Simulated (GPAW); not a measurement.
# How the form of the self-energy moves the gap of LiBr (Fm-3m)

Aim: compare treatments of exchange, screening and correlation for the gap of LiBr (Fm-3m).

Calculated with GPAW 26.7.0; PBE and many-body steps on it, plane waves.

### Step 1. Starting point

Symmetry: Fm-3m, No. 225, cubic system. Conventional cell: a = 5.501 Å, b = 5.501 Å, c = 5.501 Å, α = 90.00°, β = 90.00°, γ = 90.00°. Nearest to Li lie 6 Br at 2.75 Å. Nearest to Br lie 6 Li at 2.75 Å. Farther neighbours and most contacts between anions are not listed.

As a file:

```xyz
2
Lattice="0.0000 2.7507 2.7506 2.7506 0.0000 2.7506 2.7506 2.7507 0.0000" Properties=species:S:1:pos:R:3 pbc="T T T"
Li    0.0000    0.0000    0.0000
Br    2.7506    2.7507    2.7506
```

The cell and positions come from the Crystallography Open Database and are kept as given unless a step says otherwise.

### Step 2. Empty states on the mesh, 4×4×4 mesh, 142 bands

This step: GPAW 26.7.0; DFT, PBE, plane waves, PAW.

The sums over transitions need many empty states on a uniform mesh; this step solves for them.

run.py

```python
import json
import numpy as np
from gpaw.mpi import world
from gpaw import GPAW

calc = GPAW('gs.gpw').fixed_density(kpts={'size': (4, 4, 4), 'gamma': True},
    parallel={'domain': 1, 'band': 1},
    txt='nscf.txt')
calc.diagonalize_full_hamiltonian(nbands=142)
calc.write('full.gpw', mode='all')
res = {}
kpts = calc.get_ibz_k_points()
res['kpts'] = kpts
res['eigenvalues'] = [calc.get_eigenvalues(kpt=k) for k in range(len(kpts))]
res['n_electrons'] = calc.get_number_of_electrons()

if world.rank == 0:
    with open('result.json', 'w') as f:
        json.dump(res, f, default=lambda x: x.tolist())
```

The run is started by

```sh
> mpirun -n 4 gpaw python run.py
```

Numbers of over 12 decimals in the logs are rounded to 6 here.

What it wrote:

```text
Diagonalizing LCAO Hamiltonian
Converting LCAO to pw mode
convergence criteria:
- Maximum integral of absolute [eigenst]ate change: 4e-08 eV^2 / valence electron
maximum number of iterations: 100

SCF iterations
|iter     |     time |      energy | eigst |  dens |
|iter:   1|  |             | +0.87 |       |
|iter:   2|  |             | -0.40 |       |
|iter:   3|  |             | -1.21 |       |
|iter:   4|  |             | -1.50 |       |
|iter:   5|  |             | -3.52 |       |
|iter:   6|  |             | -5.25 |       |
|iter:   7|  |             | -6.28 |       |
|iter:   8|  |             | -7.79c|       |
SCF steps: 8
  __  _  _
 | _ |_)|_||  |
 |__||  | ||/\| - 26.7.0

Input parameters:
  mode=PW(ecut=600.0),
  convergence={'density': 1e-06, 'bands': -3},
  gpts=array([24, 24, 24]),
  kpts=MonkhorstPack(size=(4, 4, 4), gamma=True),
  maxiter=100,
  nbands=11,
  occupations=Occupations(name='fermi-dirac', width=0.001, fixmagmom=False),
  parallel={'domain': 1, 'band': 1},
  xc=XC(name='PBE')
Matrix size: 1411x1411
# Writing to full.gpw (mode='all')
  [... matrices ...]

timing:  # [seconds]
  Total: 4.968  # ━━━━━━━━━━━━━━━━━━━━━━━━━━━━━━━━━━━━━━━━━━━━━━━━━━━━━━━━━━━
```

The job ended after 7.8 s (4 MPI ranks of Arm Neoverse V2, shared host; peak memory 1.2 GiB).

Numbers from this step:

- gap: 4.936 eV
- k of the valence top: 0, 0, 0
- k of the conduction bottom: 0, 0, 0
- least direct gap: 4.936 eV
- k points computed: 8
- lowest point of the top converged band, above the valence top: 122.3812 eV

On this mesh the gap is 4.936 eV.

### Step 3. G0W0, Godby-Needs plasmon pole

G0W0 replaces the xc potential by the self-energy, built once from these orbitals. Only a window of levels is corrected, while the sums run over the empty bands that the input names.

This step: G0W0 with a vertex from the rALDA kernel on PBE, plane waves, PAW.

run.py

```python
import json
import numpy as np
from gpaw.mpi import world
from gpaw.response.g0w0 import G0W0

gw = G0W0('full.gpw',
    filename='gw',
    kpts=[0],
    bands=(2, 6),
    ecut=125,
    nbands=132,
    integrate_gamma='WS',
    ppa=True,
    xc='rALDA',
    fxc_mode=None,
    fxc_modes=['GWP', 'GWS', 'GWG'],
    do_GW_too=True)
gw.calculate()
res = {mode: {k: v for k, v in r.items() if k != 'sigma_eskwn'}
       for mode, r in gw.all_results.items()}

if world.rank == 0:
    with open('result.json', 'w') as f:
        json.dump(res, f, default=lambda x: x.tolist())
```

The run is started by

```sh
> mpirun -n 4 gpaw python run.py
```

What it wrote:

```text
Using integrator: PointIntegrator
FrequencyGridDescriptor(from 0.000+0.000j to 0.000+27.211j eV, 2 points)
Nonperiodic BCs:  [False False False]
Using integrator: PointIntegrator
FrequencyGridDescriptor(from 0.000+0.000j to 0.000+27.211j eV, 2 points)
Nonperiodic BCs:  [False False False]
  ___  _ _ _
 |   || | | |
 | | || | | |
 |__ ||_____|
 |___|

BZ k-points: Symmetries present (total): 48

  [... matrices ...]
64 k-points: 4 x 4 x 4 Monkhorst-Pack grid + [1/8,1/8,1/8]
8 k-points in the irreducible part of the Brillouin zone
       k-points in crystal coordinates                weights
   0:     0.00000000    0.00000000    0.00000000          1/64
   1:     0.25000000    0.25000000    0.00000000          6/64
   2:     0.25000000    0.25000000    0.25000000          8/64
   3:     0.50000000    0.25000000   -0.25000000          6/64
   4:     0.50000000    0.25000000    0.25000000         12/64
   5:     0.50000000    0.50000000    0.00000000          3/64
   6:     0.50000000    0.50000000    0.25000000         24/64
   7:     0.50000000    0.50000000    0.50000000          4/64

Distributing spins, k-points and bands (1 x 1 x 4) over 4 processes
Number of blocks: 1

Quasi particle states:
k-points (IBZ indices): [0]
Band range: (2, 6)
  [... matrices ...]
Computational parameters:
Plane wave cut-off: 125 eV
Number of bands: 132
Coulomb cutoff: None
Broadening: 0.1 eV

fxc modes: GW, GWG, GWP, GWS
Kernel: rALDA
Using Godby-Needs plasmon-pole approximation:
  Fitting energy: i*E0, E0 = 1.000 Hartree
Summing all q:

Calculating screened Coulomb potential
No Coulomb truncation
FrequencyGridDescriptor(from 0.000+0.000j to 0.000+27.211j eV, 2 points)
Removing empty qpoint cache files...

Calculating chi0 body with:
    Ground state adapter containing:
    Number of spins: 1
    Number of kpoints: 64
    Number of irreducible kpoints: 8
    Number of completely occupied states: 4
    Number of partially occupied states: 4
    Occupied states memory: 0.84375 M / cpu

    Linear response parametrization:
    q_c: [0.0, 0.0, 0.0]
    Number of frequency points: 2
    Planewave cutoff: 125.0
    Number of bands: 132
    Number of planewaves: 137
    Broadening (eta): 1e-06
    comm.size: 4
    kncomm.size: 4
    blockcomm.size: 1

    Memory estimate of potentially large arrays:
        chi0_wGG: 0.572784 M / cpu
Integrating chi0 body.

Symmetries of q_c:
    Direct symmetries (Uq -> q): 48
    Indirect symmetries (TUq -> q): 0
In total 48 allowed symmetries.

  [... matrices ...]
8 groups of equivalent kpoints. 87.5% reduction.

Integral kind: response function
Integrating chi0 head and wings.

Symmetries of q_c:
    Direct symmetries (Uq -> q): 48
    Indirect symmetries (TUq -> q): 0
In total 48 allowed symmetries.

  [... matrices ...]
8 groups of equivalent kpoints. 87.5% reduction.

Integral kind: response function wings
Calculating rALDA kernel at 125.0 eV cutoff
q point 0 complete
q point 1 complete
q point 2 complete
q point 3 complete
q point 4 complete
q point 5 complete
q point 6 complete
q point 7 complete

Calculating chi0 body with:
    Ground state adapter containing:
    Number of spins: 1
    Number of kpoints: 64
[... the further q-points ...]

Results:
f:      Occupation numbers
eps:     KS-eigenvalues [eV]
vxc:     KS vxc [eV]
exx:     Exact exchange [eV]
sigma:   Self-energies [eV]
dsigma:  Self-energy derivatives
Z:       Renormalization factors
qp:      QP-energies [eV]

k-point 0 (0): (0.000, 0.000, 0.000)                GWP
band       f     eps     vxc     exx   sigma  dsigma       Z      qp
                                                                  GWP
   2   1.000   0.844 -16.264 -19.872   1.793  -0.243   0.804  -0.615
   3   1.000   0.844 -16.264 -19.872   1.793  -0.243   0.804  -0.615
   4   0.000   5.781 -10.392  -6.204  -3.559  -0.197   0.835   6.305
   5   0.000  11.387  -9.104  -4.408  -3.933  -0.191   0.839  12.027
                                                                  GWS
   2   1.000   0.844 -16.264 -19.872   2.130  -0.213   0.825  -0.375
   3   1.000   0.844 -16.264 -19.872   2.130  -0.213   0.825  -0.374
[...]
GWG
[...]
GW
[...]
3   1.000   0.844 -16.264 -19.872   1.770  -0.228   0.814  -0.652
   4   0.000   5.781 -10.392  -6.204  -3.375  -0.183   0.845   6.467
   5   0.000  11.387  -9.104  -4.408  -3.722  -0.204   0.831  12.196
```

It took 81 s on 4 MPI ranks; peak memory 2.7 GiB.

This step gave:

- gap with the vertex in the polarisability: 6.921 eV
- gap with the vertex in the self-energy: 7.337 eV
- gap with the vertex in both: 7.156 eV
- G0W0 gap on the points computed: 7.119 eV
- least direct G0W0 gap on the computed points: 7.119 eV
- Z at the valence top: 0.8143
- Z at the conduction bottom: 0.8451
- starting gap on the mesh: 4.936 eV
- k of the valence top: 0, 0, 0
- k of the conduction bottom: 0, 0, 0

The gap on the mesh goes from 4.94 eV to 7.12 eV, a correction of +2.18 eV.

### Step 4. G0W0 with rALDA vertex

run.py, as its differences from that of step 3:

```diff
@@ -9,4 +9,4 @@
     bands=(2, 6),
-    ecut=125,
-    nbands=132,
+    ecut=75,
+    nbands=61,
     integrate_gamma='WS',
@@ -14,5 +14,3 @@
     xc='rALDA',
-    fxc_mode=None,
-    fxc_modes=['GWP', 'GWS', 'GWG'],
-    do_GW_too=True)
+    fxc_mode='GWG')
 gw.calculate()
```

The run is started by

```sh
> mpirun -n 4 gpaw python run.py
```

What it wrote:

```text
Using integrator: PointIntegrator
FrequencyGridDescriptor(from 0.000+0.000j to 0.000+27.211j eV, 2 points)
Nonperiodic BCs:  [False False False]
Using integrator: PointIntegrator
FrequencyGridDescriptor(from 0.000+0.000j to 0.000+27.211j eV, 2 points)
Nonperiodic BCs:  [False False False]
  ___  _ _ _
 |   || | | |
 | | || | | |
 |__ ||_____|
 |___|

BZ k-points: Symmetries present (total): 48

  [... matrices ...]
64 k-points: 4 x 4 x 4 Monkhorst-Pack grid + [1/8,1/8,1/8]
8 k-points in the irreducible part of the Brillouin zone
       k-points in crystal coordinates                weights
   0:     0.00000000    0.00000000    0.00000000          1/64
   1:     0.25000000    0.25000000    0.00000000          6/64
   2:     0.25000000    0.25000000    0.25000000          8/64
[...]
6:     0.50000000    0.50000000    0.25000000         24/64
   7:     0.50000000    0.50000000    0.50000000          4/64

Distributing spins, k-points and bands (1 x 1 x 4) over 4 processes
Number of blocks: 1

Quasi particle states:
k-points (IBZ indices): [0]
Band range: (2, 6)
  [... matrices ...]
Computational parameters:
Plane wave cut-off: 75 eV
Number of bands: 61
Coulomb cutoff: None
Broadening: 0.1 eV

fxc modes: GWG
Kernel: rALDA
Using Godby-Needs plasmon-pole approximation:
  Fitting energy: i*E0, E0 = 1.000 Hartree
Summing all q:

Calculating screened Coulomb potential
No Coulomb truncation
FrequencyGridDescriptor(from 0.000+0.000j to 0.000+27.211j eV, 2 points)
Removing empty qpoint cache files...

Calculating chi0 body with:
    Ground state adapter containing:
    Number of spins: 1
    Number of kpoints: 64
    Number of irreducible kpoints: 8
    Number of completely occupied states: 4
    Number of partially occupied states: 4
    Occupied states memory: 0.84375 M / cpu

    Linear response parametrization:
    q_c: [0.0, 0.0, 0.0]
    Number of frequency points: 2
    Planewave cutoff: 75.0
    Number of bands: 61
    Number of planewaves: 59
    Broadening (eta): 1e-06
    comm.size: 4
    kncomm.size: 4
    blockcomm.size: 1

    Memory estimate of potentially large arrays:
        chi0_wGG: 0.106232 M / cpu
Integrating chi0 body.

Symmetries of q_c:
    Direct symmetries (Uq -> q): 48
    Indirect symmetries (TUq -> q): 0
In total 48 allowed symmetries.

  [... matrices ...]
8 groups of equivalent kpoints. 87.5% reduction.

Integral kind: response function
Integrating chi0 head and wings.

Symmetries of q_c:
    Direct symmetries (Uq -> q): 48
    Indirect symmetries (TUq -> q): 0
In total 48 allowed symmetries.

  [... matrices ...]
8 groups of equivalent kpoints. 87.5% reduction.

Integral kind: response function wings
Calculating rALDA kernel at 75.0 eV cutoff
q point 0 complete
q point 1 complete
q point 2 complete
[...]
q point 6 complete
q point 7 complete

Calculating chi0 body with:
    Ground state adapter containing:
    Number of spins: 1
    Number of kpoints: 64
    Number of irreducible kpoints: 8
[... the further q-points ...]

Results:
f:      Occupation numbers
eps:     KS-eigenvalues [eV]
vxc:     KS vxc [eV]
exx:     Exact exchange [eV]
sigma:   Self-energies [eV]
dsigma:  Self-energy derivatives
Z:       Renormalization factors
qp:      QP-energies [eV]

k-point 0 (0): (0.000, 0.000, 0.000)                GWG
band       f     eps     vxc     exx   sigma  dsigma       Z      qp
                                                                  GWG
   2   1.000   0.844 -16.264 -19.872   2.331  -0.221   0.819  -0.201
   3   1.000   0.844 -16.264 -19.872   2.331  -0.221   0.819  -0.201
   4   0.000   5.781 -10.392  -6.204  -2.898  -0.168   0.856   6.884
   5   0.000  11.387  -9.104  -4.408  -3.158  -0.177   0.849  12.693
```

The job ended after 22 s (4 MPI ranks; peak memory 1.7 GiB).

This step gave:

```
quasiparticle gap on the points computed              : 7.085 eV
least direct quasiparticle gap on the computed points : 7.085 eV
Z at the valence top                                  : 0.8191
Z at the conduction bottom                            : 0.8561
starting gap on the mesh                              : 4.936 eV
k of the valence top                                  : 0, 0, 0
k of the conduction bottom                            : 0, 0, 0
```

Against G0W0 in GPAW (4×4×4 mesh, 132 bands, screening to 125 eV, Godby-Needs plasmon pole), the gap moves by −0.034 eV.

### Step 5. The runs together

Times are wall times on 4 MPI ranks of Arm Neoverse V2, shared host, good to a factor of about two.

| run | mesh | bands | screening cutoff (eV) | DFT gap (eV) | gap on the mesh (eV) | direct (eV) | time |
| --- | --- | --- | --- | --- | --- | --- | --- |
| G0W0, Godby-Needs plasmon pole | 4×4×4 | 132 | 125 | 4.936 | 7.119 | 7.119 | 81 s |
| G0W0 with rALDA vertex | 4×4×4 | 61 | 75 | 4.936 | 7.085 | 7.085 | 22 s |

### Step 6. Outcome

| Item | Value |
| --- | --- |
| G0W0, Godby-Needs plasmon pole | 7.119 eV |
| G0W0 with rALDA vertex | 7.085 eV |
| known limits | not at the basis limit; no spin-orbit coupling; coarse k mesh |

In words: G0W0 with rALDA vertex: −0.034 eV against G0W0, Godby-Needs plasmon pole, at other bands or cutoff, so not like for like. With the rALDA kernel as a vertex the gap is 6.92 eV (in the polarisability), 7.34 eV (in the self-energy) and 7.16 eV (in both), against 7.12 eV without. Bands and cutoff are finite, so the gap is not at the basis limit. The miss can reach some tenths of an eV and take either sign; the mesh is an error of its own. These stock PAW sets were not made for GW; the filled d or f shell of Br lies in the frozen core, which bears on start and correction. In the G0W0 runs levels were corrected at 1 k point alone, so a gap called «on the mesh» is the least over those, and an edge elsewhere would be missed. The 4×4×4 mesh is coarse for this cell, which bears on the long-range parts of exchange and screening. The many-body steps are scalar-relativistic: spin-orbit coupling is not in them.

[Paths, hosts, dates, memory and timing lines, banners, echoed tables and standing remarks are left out of the program output.]

[Logs are printed without paths, hosts, clocks, repeated set-up lines and the standing remarks that a program may print on its own settings, such as how far it seeks lower states.]

[Runs of the session that timed out or met a known fault of the program may be left out.]

[Hosts, paths, dates, database ids (printed as entryN), source tags and the programs' standing remarks are cut or masked in the printed files.]
